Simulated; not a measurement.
# H_i (bond centre, by O) in La2O3 (P-3m1): charge-transition levels and formation energies

Aim: at which Fermi levels does H_i (bond centre, by O) in La2O3 (P-3m1) change its charge? The model is a cell of 90 host atoms with 1 H put in.

Main program and level: unnamed code; place-levels on PBE runs: charge-transition levels and formation energies with image-charge correction and potential alignment at the atomic sites; PAW set soft_1.

### 1. Set-up

The cell holds 91 atoms: 36 La, 54 O and 1 H. Cell: a = 11.822 Å, b = 11.822 Å, c = 12.376 Å, α = 90.0°, β = 90.0°, γ = 120.0°. It derives from La2O3 (space group P-3m1). Nearest the centre at fractional (0.611, 0.722, 0.438): H91 at 0.00 Å, O90 at 1.37 Å, La51 at 1.37 Å, O44 at 2.44 Å, O84 at 2.44 Å, La47 at 3.02 Å, La87 at 3.02 Å, O60 at 3.10 Å.

Screening for the image-charge correction: ε∞ = (4.91, 4.91, 4.84), ε0 = (26.30, 26.30, 27.07), from a response run on this crystal (DFPT, PBEsol) at that run's own cell.

The cell's shortest repeat is 11.8 Å.

### 2. Charge states

A transition level is the Fermi level at which two charge states cost the same, so each charge needs its own total energy, at its own relaxed structure.

Each atom starts 0.05 Å or so off its site in a random direction: a symmetric start keeps its symmetry, and would miss off-centre moves and Jahn–Teller distortions. Forces are taken at the zone centre alone. The cell holds 1 electron more than the neutral one, with a uniform background that keeps it neutral on the whole.

The sampling was tested on the host first: at the k-points planned (1x1x1 Gamma-centred) its energy lies 0.000 eV an atom from the dense-mesh value, under the bound of 0.02 eV set for this test; that bounds the host's error, not the defect's.

One of the inputs; charge, spin and start change from state to state.

Input file qm1.relax_smeared/input.yaml:

```yaml
crystal:
  lattice:
    - [11.82171805, -9.0e-08, 0.0]
    - [-5.91085895, 10.23790819, 0.0]
    - [0.0, 0.0, 12.37571901]
  atoms:
    - { symbol: La, position: [0.22222222, 0.11111111, 0.37631461] }
    - { symbol: La, position: [0.11111111, 0.22222222, 0.12368539] }
[... 7 atom lines left out ...]
    - { symbol: O, position: [0.0, 0.0, 0.5] }
    - { symbol: La, position: [0.22222222, 0.44444444, 0.37631461] }
[... 29 atom lines left out ...]
    - { symbol: La, position: [0.55555556, 0.44444444, 0.37631461] }
[... 2 atom lines left out ...]
    - { symbol: O, position: [0.44444444, 0.55555556, 0.32265614] }
[... 2 atom lines left out ...]
    - { symbol: La, position: [0.44444444, 0.55555556, 0.62368539] }
[... 2 atom lines left out ...]
    - { symbol: O, position: [0.33333333, 0.33333333, 0.5] }
    - { symbol: La, position: [0.55555556, 0.77777778, 0.37631461] }
[... 1 atom line left out ...]
    - { symbol: O, position: [0.55555556, 0.77777778, 0.17734386] }
    - { symbol: O, position: [0.44444444, 0.88888889, 0.32265614] }
[... 2 atom lines left out ...]
    - { symbol: La, position: [0.44444444, 0.88888889, 0.62368539] }
    - { symbol: O, position: [0.55555556, 0.77777778, 0.67734386] }
[... 1 atom line left out ...]
    - { symbol: O, position: [0.33333333, 0.66666667, 0.5] }
[... 9 atom lines left out ...]
    - { symbol: O, position: [0.66666667, 0.0, 0.5] }
[... 3 atom lines left out ...]
    - { symbol: O, position: [0.77777778, 0.55555556, 0.32265614] }
[... 2 atom lines left out ...]
    - { symbol: La, position: [0.77777778, 0.55555556, 0.62368539] }
[... 3 atom lines left out ...]
    - { symbol: La, position: [0.88888889, 0.77777778, 0.37631461] }
[... 2 atom lines left out ...]
    - { symbol: O, position: [0.77777778, 0.88888889, 0.32265614] }
[... 2 atom lines left out ...]
    - { symbol: La, position: [0.77777778, 0.88888889, 0.62368539] }
[... 2 atom lines left out ...]
    - { symbol: O, position: [0.66666667, 0.66666667, 0.5] }
    - { symbol: H, position: [0.611111, 0.722222, 0.438441] }
  host:
    repeats: [3, 3, 2]
    atoms:
      - { symbol: La, position: [0.66666667, 0.33333333, 0.75262921] }
      - { symbol: La, position: [0.33333333, 0.66666667, 0.24737079] }
      - { symbol: O, position: [0.66666667, 0.33333333, 0.35468773] }
      - { symbol: O, position: [0.33333333, 0.66666667, 0.64531227] }
      - { symbol: O, position: [0.0, 0.0, 0.0] }
total_charge: -1
basis:
  ecutwfc: 420
  xc_grid: 2
hamiltonian:
  xc: pbe
  pseudopotentials: { kind: paw, paw: { folder: soft_1 } }
kpoints:
  mp_grid: { grid: [1, 1, 1] }
scf:
  occupations: { method: fermi_dirac, width: 0.01 }
  max_iter: 100
output:
  forces: true
  charged_corrections:
    epsilon: [4.91, 4.91, 4.84]
    static_epsilon: [26.3, 26.3, 27.07]
    defect_position: [0.611111, 0.722222, 0.438441]
relax:
  f_tol: 0.01
  max_steps: 80
  random_displacement: { amplitude: 0.05, seed: 9325 }
checkpoint:
  write: "../qm1.relax_smeared.run"
  compress: false
  write_wavefunctions: true
  write_every: 100000
```

The run is started by

```console
> dft run input.yaml --threads 4 --pin off --max-ram 11304MiB --backend cpu --events-out ev --progress --plain --runs-dir out
```

The run of this state that the levels use, under PBE:

Input file qm1.point/input.yaml:

```yaml
crystal:
  checkpoint: "../qm1.relax_smeared.run"
  host: checkpoint
total_charge: -1
basis:
  ecutwfc: 420
  xc_grid: 2
hamiltonian:
  xc: pbe
  pseudopotentials: { kind: paw, paw: { folder: soft_1 } }
kpoints:
  mp_grid: { grid: [1, 1, 1] }
scf:
  occupations: { method: fermi_dirac, width: 0.01 }
  max_iter: 100
output:
  forces: true
  eigenvalues: true
  charged_corrections:
    epsilon: [4.91, 4.91, 4.84]
    static_epsilon: [26.3, 26.3, 27.07]
    defect_position: [0.611111, 0.722222, 0.438441]
  eigenstates: { localisation: true }
  populations: true
  band_densities: [{ bands: [v1, v1] }, { bands: [c1, c1] }]
  write_density: true
  write_potential: true
  volumetric_format: npy
checkpoint:
  read: "../qm1.relax_smeared.run"
  write: "../qm1.point.run"
  compress: false
  write_wavefunctions: false
  write_every: 100000
```

Relaxations under PBE at the zone centre alone; times on 4 threads of Arm Neoverse V1, shared host:

```tsv
charge	moment (μB)	occupations	outcome	steps	largest displacement against the far atoms (Å)	time
−1	0	fermi-dirac	converged	19	1.70	6.4 min
+1	0	fermi-dirac	converged	12	1.14	4 min
```

Single points under PBE at the zone centre alone; times on 4 threads of Arm Neoverse V1, shared host:

```tsv
charge	moment (μB)	occupations	outcome	time
−1	0	fermi-dirac	converged	22 s
+1	0	fermi-dirac	converged	23 s
```

Distances (Å) from H91 to the nearest atoms after relaxation with PBE:

```tsv
charge	moment (μB)	1.	2.	3.	4.	5.	6.
−1	0	O 2.09	La 2.15	La 2.44	La 2.44	La 2.44	O 2.60
+1	0	O 0.97	O 2.50	O 2.52	La 2.52	La 2.53	O 2.53
```

### 3. place-levels, PBE

A charged cell interacts with its images and the background, and its potential has another zero than the host's. place-levels removes the first by a point-charge model, screened by the static dielectric constant since the ions have relaxed around the charge, and the second by comparing potentials at atoms far from the defect.

The host is a run of the defect-free crystal in the same cutoffs, grids and k-points, so that basis and sampling errors cancel in part in the differences. Its band edges come from a run of the primitive cell that searches the zone for them. The host is run in a cell of 45 atoms on a matching mesh. Chemical potentials are energies per atom of H (H2 molecule), run with the same functional and cutoff.

Input file levels.point.yaml:

```yaml
host:
  run: host.point.run
  levels_from: { run: edges.point.run }
states: [qm1.point.run, qp1.point.run]
geometry_from:
  qm1.point.run: qm1.relax_smeared.run
  qp1.point.run: qp1.relax_smeared.run
  host.point.run: host.relax.run
chemical_potentials:
  H:
    energy: -15.871965
    dataset: "<sha256 of the dataset>"
epsilon: [4.91, 4.91, 4.84]
static_epsilon: [26.3, 26.3, 27.07]
vertical:
  - { from: qm1.point.run, to: qm1.point_neutral.run }
  - { from: qp1.point.run, to: qp1.point_neutral.run }
```

The run is started by

```console
> dft place-levels levels.point.yaml -- --threads 4 --pin off --max-ram 11304MiB
```

Numbers of over 12 decimals in the logs are rounded to 6 here.

The program printed:

```text
[... repeated set-up lines and file paths are left out, and long positions are rounded to six places ...]
(+1/-1) 2.637 eV above the valence edge, 1.198 eV under the conduction edge
formation energy of charge +1: -1.482 eV with the Fermi level at the valence edge
formation energy of charge -1: +3.793 eV with the Fermi level at the valence edge
vertical -1 to 0: no energy, since no alignment is typed
  the change from vertical[0].from (qm1.point.run) to vertical[0].to (qm1.point_neutral.run): by its potential at epsilon [4.91, 4.91, 4.84] it stands at 0.565 0.768 0.564, with an rms radius of about 3.0 Å (1.5 1.5 2.1 Å across the planes of the cell's [...]
vertical +1 to 0: no energy, since no alignment is typed
  the change from vertical[1].from (qp1.point.run) to vertical[1].to (qp1.point_neutral.run): by its potential at epsilon [4.91, 4.91, 4.84] it stands at 0.718 0.606 0.388, with an rms radius of about 8.0 Å (4.9 4.8 4.1 Å across the planes of the cell's [...]
  edges by pbe of host.levels_from (edges.point.run), its mesh sampled to repeats of 30.94 Å (the valence edge +0.062 eV and the conduction edge -0.018 eV from those of the host's own run), gap 3.835 eV; the host is sampled to repeats of 11.82 Å
  the defect's cells are sampled to repeats of 11.82 Å, like sampling
  charge +1: -255851.7403 eV with its correction of +0.095 eV, at epsilon [26.3, 26.3, 27.07], aligned at sites: +0.0271 eV, mean over 36 atomic sites at or beyond 5.91 Å from the defect at [0.6111, 0.7222, 0.4384], with -0.001469 for the charge's moments and [...]
  charge -1: -255827.6595 eV with its correction of +0.025 eV, at epsilon [26.3, 26.3, 27.07], aligned at sites: +0.0423 eV, mean over 36 atomic sites at or beyond 5.91 Å from the defect at [0.6111, 0.7222, 0.4384], with +0.000000 for the charge's moments and [...]
  of states[1] (qp1.point.run): it parts from the run at its places by a charge that spreads by about 4.9 Å along one vector (1.8 Å or more is wide), by its potential at epsilon [4.91, 4.91, 4.84], taken for that of held ions (one typed too small widens it), [...]
  of states[0] (qm1.point.run): its only k-point is the zone centre, where a defect's energies can be off by tenths of an eV or more: see "From the zone centre to a mesh" in the quickstart; [...]
  of vertical[0].from (qm1.point.run): its only k-point is the zone centre, where a defect's energies can be off by tenths of an eV or more: see "From the zone centre to a mesh" in the quickstart; [...]
  of vertical[0].to (qm1.point_neutral.run): its only k-point is the zone centre, where a defect's energies can be off by tenths of an eV or more: see "From the zone centre to a mesh" in the quickstart; [...]
  of vertical[1].from (qp1.point.run): its only k-point is the zone centre, where a defect's energies can be off by tenths of an eV or more: see "From the zone centre to a mesh" in the quickstart; [...]
  vertical[1].to (qp1.point_neutral.run): levels filled in part (TS 0.003 eV): its energy is of no whole electron's
  of vertical[1].to (qp1.point_neutral.run): its only k-point is the zone centre, where a defect's energies can be off by tenths of an eV or more: see "From the zone centre to a mesh" in the quickstart; [...]
```

Elapsed: 0.35 s, on 4 threads of Arm Neoverse V1, shared host.

Levels between the charges placed, in eV above the valence top:

```tsv
	gap (eV)	(+1/−1)
PBE	3.84	2.64
```

Corrections by state:

```tsv
charge	moment (μB)	image terms and alignment (eV)	band filling (eV)	ε used	over the lowest of its charge, as the program ranks them, band filling apart (eV)
+1	0.0	0.095	-	principal values (26.30, 26.30, 27.07)	0.000
−1	0.0	0.025	-	principal values (26.30, 26.30, 27.07)	0.000
```

The charged structures listed were also run neutral, and place-levels reads from each pair, by the potential or the spins, how wide the charge is by which they differ; that can be the carrier of either run.

```tsv
charge	rms radius (Å)	spread where it is widest against the cell (Å)	wide from (Å)	reading
+1	8.0	4.91	1.77	wide
−1	3.0	2.12	2.14	narrow
```

The neutral runs of these pairs need not share the spin of the lowest neutral state, and very wide values only mean spread over the cell.

From the program's caveats on the states, each cut to its opening words:

- charge +1: it parts from the run at its places by a charge that spreads by about 4.9 Å along one vector (1.8 Å or more is wide), by its potential at epsilon [4.91, 4.91, [...]
- charge +1, −1: its only k-point is the zone centre, where a defect's energies can be off by tenths of an eV or more
- charge +1: its displacements don't fall off away from the defect: farther atoms stand 0.029 Å off the host's places
- charge −1: its displacements don't fall off away from the defect: farther atoms stand 0.013 Å off the host's places

Chemical potentials of the elements' reference phases, run alike. Formation energy by charge state (elemental references; gap 3.84 eV):

```tsv
charge	at valence top (eV)	at conduction bottom (eV)	correction included (eV)
+1	-1.48	2.35	0.09
−1	3.79	-0.04	0.03
```

Fermi level (eV), lowest formation energy (eV) and a bar from the least value:
```
     0.00      -1.48 
     0.35      -1.13 ####
     0.70      -0.78 ########
     1.05      -0.44 #############
     1.39      -0.09 #################
     1.74       0.26 #####################
     2.09       0.61 #########################
     2.44       0.96 #############################
     2.79       1.00 ##############################
     3.14       0.65 ##########################
     3.49       0.31 ######################
     3.84      -0.04 #################
```

### 4. What came out

```yaml
gap_of_the_host: 3.84 eV (PBE)
level_plus_1_minus_1: 2.64 eV above the valence top
lowest_of_the_charges_placed_just_above_the_valence_top_0p02_ev: +1
lowest_of_the_charges_placed_just_below_the_conduction_bottom_0p02_ev: −1
lowest_formation_energy_at_mid_gap_of_the_charges_run_elemental_references: 0.44 eV
```

In words: Of the charges placed (−1 and +1), the lowest changes at 2.64 eV (+1/−1) above the valence top, in a gap of 3.84 eV. Charge 0 is missing from the list. Charges above +1 and below −1 were not placed, so these runs say nothing of levels that involve them. States placed: +1 at 0 μB; −1 at 0 μB. Other spin states or structures, where not listed, weren't placed. At charge −1 and +1 the atom put in ends up to 1.7 Å from its starting place, so the name tells the start alone and the levels can join different sites. H is taken at its element; compounds, which aren't counted here, bound the chemical potentials and would shift these formation energies. What this leaves open: sampling at the zone centre alone can move energies of charged and open-shell states by tenths of an eV or more in cells of this size; PBE makes the gap too small and tends to spread out bound carriers; where a gas molecule sets a chemical potential or the host's formation energy, its binding is uncorrected; spin–orbit coupling, which can matter with heavy atoms, is left out.

[Logs are printed without paths, hosts, clocks, repeated set-up lines and the standing remarks that a program may print on its own settings, such as how far it seeks lower states.]

[Hosts, paths, dates, database ids (printed as entryN), source tags and the programs' standing remarks are cut or masked in the printed files.]

[Where a table of states has a column of steps, it counts the stored structures, which are thinned; the runs took as many ionic steps or more.]

[A defect's name tells the site on which it was built; relaxed atoms can leave that site.]

[For some hosts the program warned that the k-mesh of the response run may be too coarse for force constants and the static dielectric constant; such warnings are not shown here.]
